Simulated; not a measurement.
**Charge state −2 of V_Al-H in Al2O3 (R-3c)**

How does the lattice of Al2O3 (R-3c) respond to V_Al-H at charge −2, and which states lie at the filling edge? The model is a cell of 80 host atoms with 1 Al taken out and 1 H put in.

Method: plane-wave PAW DFT, PBEsol; relaxation and single points of a defect supercell at fixed charge in a uniform background.

### 1. The structure

The cell holds 80 atoms: 31 Al, 48 O and 1 H. Its edges and angles: a = 10.278 Å, b = 10.278 Å, c = 10.278 Å, α = 55.3°, β = 55.3°, γ = 55.3°. It derives from Al2O3 (space group R-3c). Nearest the centre at fractional (0.426, 0.426, 0.426): H80 at 0.87 Å, O48 at 1.86 Å, O19 at 1.86 Å, O25 at 1.86 Å, O46 at 1.97 Å, O24 at 1.97 Å, O17 at 1.97 Å, Al1 at 2.66 Å. The cell carries charge −2.

The host's dielectric constants go in as inputs: (3.29, 3.29, 3.26) for the electrons alone, (9.66, 9.66, 11.75) with the ions, from a response run on this crystal (DFPT, PBEsol) at that run's own cell.

The cell's shortest repeat is 9.5 Å.

### 2. Relaxation, PBEsol

Each atom starts 0.05 Å or so off its site in a random direction. Forces are taken at one point at (¼, ¼, ¼). The cell holds 2 electrons more than the neutral one, with a uniform background that keeps it neutral on the whole.

Contents of qm2.relax/input.yaml:

```yaml
crystal:
  lattice:
    - [4.77330533, 2.75586912, 8.67524507]
    - [-4.77330533, 2.75586912, 8.67524507]
    - [0.0, -5.51173823, 8.67524507]
  atoms:
    - { symbol: Al, position: [0.3239766, 0.3239766, 0.3239766] }
    - { symbol: Al, position: [0.0739766, 0.0739766, 0.0739766] }
    - { symbol: Al, position: [0.1760234, 0.1760234, 0.1760234] }
    - { symbol: O, position: [0.22208415, 0.02791585, 0.375] }
    - { symbol: O, position: [0.47208415, 0.125, 0.27791585] }
    - { symbol: O, position: [0.02791585, 0.375, 0.22208415] }
    - { symbol: O, position: [0.375, 0.22208415, 0.02791585] }
    - { symbol: O, position: [0.125, 0.27791585, 0.47208415] }
    - { symbol: O, position: [0.27791585, 0.47208415, 0.125] }
    - { symbol: Al, position: [0.3239766, 0.3239766, 0.8239766] }
    - { symbol: Al, position: [0.4260234, 0.4260234, 0.9260234] }
    - { symbol: Al, position: [0.0739766, 0.0739766, 0.5739766] }
    - { symbol: Al, position: [0.1760234, 0.1760234, 0.6760234] }
    - { symbol: O, position: [0.22208415, 0.02791585, 0.875] }
    - { symbol: O, position: [0.47208415, 0.125, 0.77791585] }
    - { symbol: O, position: [0.02791585, 0.375, 0.72208415] }
    - { symbol: O, position: [0.375, 0.22208415, 0.52791585] }
    - { symbol: O, position: [0.125, 0.27791585, 0.97208415] }
    - { symbol: O, position: [0.27791585, 0.47208415, 0.625] }
    - { symbol: Al, position: [0.3239766, 0.8239766, 0.3239766] }
    - { symbol: Al, position: [0.4260234, 0.9260234, 0.4260234] }
    - { symbol: Al, position: [0.0739766, 0.5739766, 0.0739766] }
    - { symbol: Al, position: [0.1760234, 0.6760234, 0.1760234] }
    - { symbol: O, position: [0.22208415, 0.52791585, 0.375] }
    - { symbol: O, position: [0.47208415, 0.625, 0.27791585] }
    - { symbol: O, position: [0.02791585, 0.875, 0.22208415] }
    - { symbol: O, position: [0.375, 0.72208415, 0.02791585] }
    - { symbol: O, position: [0.125, 0.77791585, 0.47208415] }
    - { symbol: O, position: [0.27791585, 0.97208415, 0.125] }
    - { symbol: Al, position: [0.3239766, 0.8239766, 0.8239766] }
    - { symbol: Al, position: [0.4260234, 0.9260234, 0.9260234] }
    - { symbol: Al, position: [0.0739766, 0.5739766, 0.5739766] }
    - { symbol: Al, position: [0.1760234, 0.6760234, 0.6760234] }
    - { symbol: O, position: [0.22208415, 0.52791585, 0.875] }
    - { symbol: O, position: [0.47208415, 0.625, 0.77791585] }
    - { symbol: O, position: [0.02791585, 0.875, 0.72208415] }
    - { symbol: O, position: [0.375, 0.72208415, 0.52791585] }
    - { symbol: O, position: [0.125, 0.77791585, 0.97208415] }
    - { symbol: O, position: [0.27791585, 0.97208415, 0.625] }
    - { symbol: Al, position: [0.8239766, 0.3239766, 0.3239766] }
    - { symbol: Al, position: [0.9260234, 0.4260234, 0.4260234] }
    - { symbol: Al, position: [0.5739766, 0.0739766, 0.0739766] }
    - { symbol: Al, position: [0.6760234, 0.1760234, 0.1760234] }
    - { symbol: O, position: [0.72208415, 0.02791585, 0.375] }
    - { symbol: O, position: [0.97208415, 0.125, 0.27791585] }
    - { symbol: O, position: [0.52791585, 0.375, 0.22208415] }
    - { symbol: O, position: [0.875, 0.22208415, 0.02791585] }
    - { symbol: O, position: [0.625, 0.27791585, 0.47208415] }
    - { symbol: O, position: [0.77791585, 0.47208415, 0.125] }
    - { symbol: Al, position: [0.8239766, 0.3239766, 0.8239766] }
    - { symbol: Al, position: [0.9260234, 0.4260234, 0.9260234] }
    - { symbol: Al, position: [0.5739766, 0.0739766, 0.5739766] }
    - { symbol: Al, position: [0.6760234, 0.1760234, 0.6760234] }
    - { symbol: O, position: [0.72208415, 0.02791585, 0.875] }
    - { symbol: O, position: [0.97208415, 0.125, 0.77791585] }
    - { symbol: O, position: [0.52791585, 0.375, 0.72208415] }
    - { symbol: O, position: [0.875, 0.22208415, 0.52791585] }
    - { symbol: O, position: [0.625, 0.27791585, 0.97208415] }
    - { symbol: O, position: [0.77791585, 0.47208415, 0.625] }
    - { symbol: Al, position: [0.8239766, 0.8239766, 0.3239766] }
    - { symbol: Al, position: [0.9260234, 0.9260234, 0.4260234] }
    - { symbol: Al, position: [0.5739766, 0.5739766, 0.0739766] }
    - { symbol: Al, position: [0.6760234, 0.6760234, 0.1760234] }
    - { symbol: O, position: [0.72208415, 0.52791585, 0.375] }
    - { symbol: O, position: [0.97208415, 0.625, 0.27791585] }
    - { symbol: O, position: [0.52791585, 0.875, 0.22208415] }
    - { symbol: O, position: [0.875, 0.72208415, 0.02791585] }
    - { symbol: O, position: [0.625, 0.77791585, 0.47208415] }
    - { symbol: O, position: [0.77791585, 0.97208415, 0.125] }
    - { symbol: Al, position: [0.8239766, 0.8239766, 0.8239766] }
    - { symbol: Al, position: [0.9260234, 0.9260234, 0.9260234] }
    - { symbol: Al, position: [0.5739766, 0.5739766, 0.5739766] }
    - { symbol: Al, position: [0.6760234, 0.6760234, 0.6760234] }
    - { symbol: O, position: [0.72208415, 0.52791585, 0.875] }
    - { symbol: O, position: [0.97208415, 0.625, 0.77791585] }
    - { symbol: O, position: [0.52791585, 0.875, 0.72208415] }
    - { symbol: O, position: [0.875, 0.72208415, 0.52791585] }
    - { symbol: O, position: [0.625, 0.77791585, 0.97208415] }
    - { symbol: O, position: [0.77791585, 0.97208415, 0.625] }
    - { symbol: H, position: [0.518791, 0.357068, 0.447435] }
  host:
    repeats: [2, 2, 2]
    atoms:
      - { symbol: Al, position: [0.6479532, 0.6479532, 0.6479532] }
      - { symbol: Al, position: [0.8520468, 0.8520468, 0.8520468] }
      # ... 8 more atoms of the perfect host
total_charge: -2
basis:
  ecutwfc: 420
  xc_grid: 2
hamiltonian:
  xc: pbesol
  pseudopotentials: { kind: paw, paw: { folder: soft_1 }, xc_functional: pbe }
kpoints:
  mp_grid: { grid: [1, 1, 1], shift: [0.25, 0.25, 0.25] }
scf:
  occupations: { method: fixed }
  max_iter: 60
output:
  forces: true
  charged_corrections:
    epsilon: [3.29, 3.29, 3.26]
    static_epsilon: [9.66, 9.66, 11.75]
    defect_position: [0.426023, 0.426023, 0.426023]
relax:
  f_tol: 0.02
  max_steps: 80
  random_displacement: { amplitude: 0.05, seed: 6040 }
checkpoint:
  write: "../qm2.relax.run"
  compress: false
  write_wavefunctions: true
  write_every: 100000
```

Run with:

```console
$ dft run input.yaml --threads 4 --pin off --max-ram 7536MiB --backend cpu --events-out ev --progress --plain --runs-dir out
```

Numbers of over 12 decimals in the logs are rounded to 6 here.

Log:

```text
[... repeated set-up lines and file paths are left out, and long positions are rounded to six places ...]
Engine: dft, x86_64-unknown-linux-gnu
Pseudopotentials: kind: paw
Pseudopotential: Al, paw, valence charge 3, recommended cutoff 420 eV (normal), soft_1/Al.paw
Pseudopotential: O, paw, valence charge 6, recommended cutoff 420 eV (normal), soft_1/O.paw
Pseudopotential: H, paw, valence charge 1, recommended cutoff 420 eV (normal), soft_1/H.paw
Functional definition: PBEsol
  exchange = pbesol_x
  correlation = pbesol_c
Crystal: 80 atoms, lattice volume = 684.717 Å³
Basis set: ecut = 420 eV, 13355 PW (Γ), exchange–correlation on 144×144×144 points (8 copies of the dense FFT grid, shifted against one another)
Bands: 272, of which v1, the nominal top of the filled ones, is band 192 counted from 1 (191 counted from 0)
Symmetry: 1 space group operations
k-points: 1
Non-local potential: Al, projectors of the file, l = 0: 2, l = 1: 2, l = 2: 1
Non-local potential: O, projectors of the file, l = 0: 2, l = 1: 2, l = 2: 1
Non-local potential: H, projectors of the file, l = 0: 2, l = 1: 1
PAW form: soft (Blöchl's): semilocal exchange-correlation on the pseudo side does not see the compensation charge
PAW frozen core: Al, regenerated for the run's functional, and the local potential with it (the file was generated under x = pbe(κ = 0.804, μ = 0.219515), c = pbe(β = 0.066725))
PAW frozen core: O, regenerated for the run's functional, and the local potential with it (the file was generated under x = pbe(κ = 0.804, μ = 0.219515), c = pbe(β = 0.066725))
PAW one-centre angular grid: Al, 110 points (default); XC on 64 Gauss nodes
PAW one-centre angular grid: O, 110 points (default); XC on 64 Gauss nodes
PAW one-centre angular grid: H, 110 points (default); XC on 64 Gauss nodes
Initial density: superposition of atomic densities (chi_scale 0.1, normalization cell, long waves kept (reshape's long-wave potential 0.20 eV rms))
Initial wavefunctions: pseudopotential atomic-orbital guess
Functional: x = pbesol(κ = 0.804, μ = 0.123457), c = pbesol(β = 0.046)
SCF iter   1: F=—  HF=-43314.199369 eV  |F-HF|=—  |Δ(HF+E_count)|=         —  Δρ=1.08e-1  dr2=7.86e1  ethr=3.10e-3  ⟨swp⟩=5.0  Hψ=822  notcnv=0  defer=78
preconditioner: auto → Resta (q_TF=auto, 2.478 Å⁻¹)  ε∞=3.3  [insulator: Δε(μ)=5.436 eV  Ē_g=18.189 eV  n_scr=174 (ndim 8)  ℏωp=27.8 eV  f_vac=0.000  ε∞_Penn≈3.3]
SCF iter   2: F=—  HF=-43294.032773 eV  |F-HF|=—  |Δ(HF+E_count)|=    2.02e1  Δρ=4.11e-2  dr2=6.03e0  ethr=3.10e-3  ⟨swp⟩=3.0  Hψ=477  notcnv=0  defer=78
SCF iter   3: F=—  HF=-43292.758729 eV  |F-HF|=—  |Δ(HF+E_count)|=    1.27e0  Δρ=1.96e-2  dr2=1.63e0  ethr=1.57e-3  ⟨swp⟩=2.0  Hψ=282  notcnv=0  defer=78
SCF iter   4: F=—  HF=-43292.480845 eV  |F-HF|=—  |Δ(HF+E_count)|=   2.78e-1  Δρ=3.13e-3  dr2=4.70e-2  ethr=4.23e-4  ⟨swp⟩=2.0  Hψ=344  notcnv=0  defer=78
SCF iter   5: F=—  HF=-43292.475420 eV  |F-HF|=—  |Δ(HF+E_count)|=   5.42e-3  Δρ=1.09e-3  dr2=5.58e-3  ethr=1.23e-5  ⟨swp⟩=2.0  Hψ=431  notcnv=0  defer=78
SCF iter   6: F=—  HF=-43292.477586 eV  |F-HF|=—  |Δ(HF+E_count)|=   2.17e-3  Δρ=2.76e-4  dr2=4.23e-4  ethr=1.45e-6  ⟨swp⟩=2.0  Hψ=347  notcnv=0  defer=78
SCF iter   7: F=—  HF=-43292.477768 eV  |F-HF|=—  |Δ(HF+E_count)|=   1.82e-4  Δρ=1.56e-4  dr2=1.21e-4  ethr=1.10e-7  ⟨swp⟩=2.0  Hψ=389  notcnv=0  defer=78
SCF iter   8: F=-43292.477756 eV  HF=-43292.477755 eV  |F-HF|=8.42e-7  |Δ(HF+E_count)|=   1.36e-5  Δρ=3.04e-5  dr2=6.35e-6  ethr=2.60e-9  ⟨swp⟩=3.0  Hψ=1000  notcnv=0
SCF 1 converged in 8 iterations: F = -43292.477756 eV  dr2 = 6.35e-6
  greatest PAW one-centre occupation: 0.860 electrons in one spin orbital (limit 2), on the O atom at site 24 (counted from 0), in its partial waves of l = 0
relax step   1: F+E_penalty+E_count = -43292.47775560 eV  Δ(F+E_penalty+E_count) = +0.000e0 eV  max|allowed force component| = 4.106e0 eV/Å  Δτ_max = 0.0000 Å  (8 SCF iters, dr2 threshold 1.00e-5 eV, accepted)
[... the SCF cycles and remarks between the steps are left out from here to the last step ...]
relax step   2: F+E_penalty+E_count = -43295.68933098 eV  Δ(F+E_penalty+E_count) = -3.212e0 eV  max|allowed force component| = 2.572e0 eV/Å  Δτ_max = 0.1830 Å  (6 SCF iters, dr2 threshold 1.00e-4 eV, accepted)
relax step   3: F+E_penalty+E_count = -43297.02341929 eV  Δ(F+E_penalty+E_count) = -1.334e0 eV  max|allowed force component| = 1.147e0 eV/Å  Δτ_max = 0.1956 Å  (6 SCF iters, dr2 threshold 1.00e-4 eV, accepted)
relax step   4: F+E_penalty+E_count = -43297.17592437 eV  Δ(F+E_penalty+E_count) = -1.525e-1 eV  max|allowed force component| = 9.760e-1 eV/Å  Δτ_max = 0.1067 Å  (5 SCF iters, dr2 threshold 1.00e-4 eV, accepted)
relax step   5: F+E_penalty+E_count = -43297.23612623 eV  Δ(F+E_penalty+E_count) = -6.020e-2 eV  max|allowed force component| = 1.761e-1 eV/Å  Δτ_max = 0.0504 Å  (5 SCF iters, dr2 threshold 1.00e-4 eV, accepted)
relax step   6: F+E_penalty+E_count = -43297.24157513 eV  Δ(F+E_penalty+E_count) = -5.449e-3 eV  max|allowed force component| = 9.301e-2 eV/Å  Δτ_max = 0.0454 Å  (5 SCF iters, dr2 threshold 1.94e-6 eV, accepted)
relax step   7: F+E_penalty+E_count = -43297.24333945 eV  Δ(F+E_penalty+E_count) = -1.764e-3 eV  max|allowed force component| = 1.350e-2 eV/Å  Δτ_max = 0.0199 Å  (5 SCF iters, dr2 threshold 5.41e-7 eV, accepted)
iter 1 solved again at ethr=2.41e-11 eV; its pass at ethr=3.10e-3 eV (dr2=9.24e-8 eV) is discarded
SCF iter   1: F=—  HF=-43297.243332 eV  |F-HF|=—  |Δ(HF+E_count)|=         —  Δρ=4.33e-6  dr2=9.29e-8  ethr=2.41e-11  ⟨swp⟩=1.0  Hψ=618  notcnv=0  defer=73
SCF iter   2: F=-43297.243339 eV  HF=-43297.243339 eV  |F-HF|=4.22e-9  |Δ(HF+E_count)|=   7.01e-6  Δρ=1.40e-6  dr2=1.40e-8  ethr=2.41e-11  ⟨swp⟩=4.0  Hψ=679  notcnv=0
SCF 8 converged in 2 iterations: F = -43297.243339 eV  dr2 = 1.40e-8
relax step   8: F+E_penalty+E_count = -43297.24333949 eV  Δ(F+E_penalty+E_count) = -3.886e-8 eV  max|allowed force component| = 1.345e-2 eV/Å  Δτ_max = 0.0000 Å  (2 SCF iters, accepted)
NSCF: frozen V_eff on 1 k-points
the band table was solved once a step of the walk had ended and its energy, with any forces and stress, was formed, with the checks that follow a solve (1419 applications of the Hamiltonian). They found nothing against the state; [...]
SCF converged after 2 iterations
Free energy (F): -43297.243339 eV
Harris-Foulkes:  -43297.243339 eV  (|F-HF|=4.22e-9)
Internal energy: -43297.243339 eV  (E = F + TS)
E sigma→0 (E₀):  -43297.243339 eV
Fermi energy:    7.881991 eV
--- Per-component energies (eV) ---
  E_band       = 377.674126
  E_kinetic    = 9107.599371
  E_local      = -15864.484850  (includes V_loc(G=0)·N_el)
  E_nonlocal   = 2826.874105
  E_hartree    = 5976.506045
  E_xc         = -4667.110411
  E_vxc        = -5416.559680  (∫ρ·V_xc dr)
  E_paw        = -21727.810492  (= ΣΔE_a)
  E_vpaw       = -2228.804876  (= ΣTr[D̂ρ^β])
  E_aug_tail   = 0.037257  (compensation charges beyond the density's cutoff)
  E_ewald      = -18951.141495
  E_core_change = 2.287131  (= ΣΔE_core)
  E_smearing   = -0.000000  (= −TS)
  E_closure    = 0.000000  (closes the sum)
  E_deformation_potential = -36.479817  (in the stress; not in F)
  Σ components = -43297.243339   (vs F -43297.243339, Δ=0.00e0)
--- Forces (eV/Å), atoms counted from 1 ---
  atom   1  Al    -0.00062616    -0.00146246    -0.00205246
  atom   2  Al    -0.00036987    -0.00014484     0.00032639
  [... 14 atoms left out ...]
  atom  17  O     -0.00177334    -0.00176402    -0.00166647
  [... 1 atom left out ...]
  atom  19  O     -0.00097864    -0.00083761    -0.00112472
  [... 4 atoms left out ...]
  atom  24  O     -0.00243645     0.00211105    -0.00435171
  atom  25  O      0.00674871    -0.00180034    -0.00555866
  [... 20 atoms left out ...]
  atom  46  O     -0.00262931     0.00271519    -0.00274205
  [... 1 atom left out ...]
  atom  48  O     -0.01345124     0.00297627     0.00374454
  [... 3 atoms left out ...]
  atom  52  Al     0.00272290    -0.00087138    -0.00264744
  [... 9 atoms left out ...]
  atom  62  Al     0.00003874     0.00251673     0.00021341
  [... 17 atoms left out ...]
  atom  80  H      0.00642128    -0.00608038     0.00370037
  max |Σ_I F_I| component: 1.34e-5 eV/Å
--- Charged-cell corrections in eV (Makov–Payne, q = -2.000 e, ε = [9.660, 9.660, 11.750]) ---
  F (periodic)     = -43297.243339  (uncorrected; the corrections below are reported, never added to it)
  E_corr1          = +0.915199  (monopole, q²α_M/2ε̄L, of the cell on which ε is isotropic)
  F Makov-Payne    = -43296.328141  (F + E_corr1; no measured alignment; for a localised charge, not one spread in a band: unchecked)
  no potential alignment in this run, which stands beside a crystal: run the host's input off dft write-host-input, and read the two finished runs by dft place-levels (neither reads a slab, a wire or a sheet, whose cell leaves a vacuum)
--- Band table (eV) ---
  k-point 0: bands = ["-11.9129", "-11.5261", "-11.1834", "-10.9054", [... 264 left out ...] "20.3532", "20.3716", "20.4100", "20.4490"]
--- Relaxed structure (8 steps of the walk, 8 accepted, 0 SCFs on fresh bases) ---
  F+E_penalty+E_count = -43297.24333949 eV   max|allowed force component| = 1.345e-2 eV/Å
  atoms:
    - { symbol: Al, position: [0.331882, 0.331907, 0.331512] }
    - { symbol: Al, position: [0.073259, 0.074895, 0.073482] }
    [... 14 atoms left out ...]
    - { symbol: O, position: [0.370642, 0.208250, 0.533555] }
    [... 1 atom left out ...]
    - { symbol: O, position: [0.268907, 0.476293, 0.635653] }
    [... 4 atoms left out ...]
    - { symbol: O, position: [0.208574, 0.532796, 0.369791] }
    - { symbol: O, position: [0.479390, 0.633416, 0.268316] }
    [... 20 atoms left out ...]
    - { symbol: O, position: [0.533595, 0.369551, 0.209976] }
    [... 1 atom left out ...]
    - { symbol: O, position: [0.627319, 0.280271, 0.469946] }
    [... 3 atoms left out ...]
    - { symbol: Al, position: [0.564002, 0.082621, 0.570687] }
    [... 9 atoms left out ...]
    - { symbol: Al, position: [0.565049, 0.565730, 0.092825] }
    [... 17 atoms left out ...]
    - { symbol: H, position: [0.525799, 0.386621, 0.454507] }
```

Run time: 67 s. Hardware: 4 threads of Intel Xeon Platinum 8259CL at 2.50GHz (Skylake/Cascade Lake), shared host; peak memory 1.4 GiB.

Step by step:

```
step  energy less that of the first step (eV)  largest force component (eV/Å)
   1                                   0.0000                          4.1063
   2                                  -3.2116                          2.5719
   3                                  -4.5457                          1.1472
   4                                  -4.6982                          0.9760
   5                                  -4.7584                          0.1761
   6                                  -4.7638                          0.0930
   7                                  -4.7656                          0.0135
   8                                  -4.7656                          0.0135
```

The atoms that moved most (Å, from the sites as typed, ahead of the random displacement, the mean shift of all atoms taken out):

```
atom      dx      dy      dz  length
 H80  -0.103   0.060   0.377   0.395
 Al1   0.004   0.000   0.201   0.201
Al32   0.150   0.079   0.020   0.171
Al62   0.001  -0.153   0.013   0.154
 O24  -0.083   0.003  -0.122   0.147
 O17   0.050  -0.083  -0.110   0.147
 O46   0.058   0.065  -0.105   0.136
 O25  -0.001   0.094   0.052   0.107
```

The largest force component ends at 0.0135 eV/Å, within the tolerance of 0.02 eV/Å. The energy fell by 4.77 eV, counted from the randomly displaced start.

The atoms nearest to the centre after the run:

```
atom  distance (Å)
 H80         1.018
 O48         1.870
 O25         1.965
 O19         1.969
 O46         2.106
 O17         2.116
 O24         2.119
 Al1         2.453
```

Neighbours of the added atoms: H80: O48 1.00, O25 2.11, O19 2.21 Å.

(Continued in part 2 of 2.)

[Logs are printed without paths, hosts, clocks, repeated set-up lines and the standing remarks that a program may print on its own settings, such as how far it seeks lower states.]

[Hosts, paths, dates, database ids (printed as entryN), source tags and the programs' standing remarks are cut or masked in the printed files.]

[A defect's name tells the site on which it was built; relaxed atoms can leave that site.]

[For some hosts the program warned that the k-mesh of the response run may be too coarse for force constants and the static dielectric constant; such warnings are not shown here.]
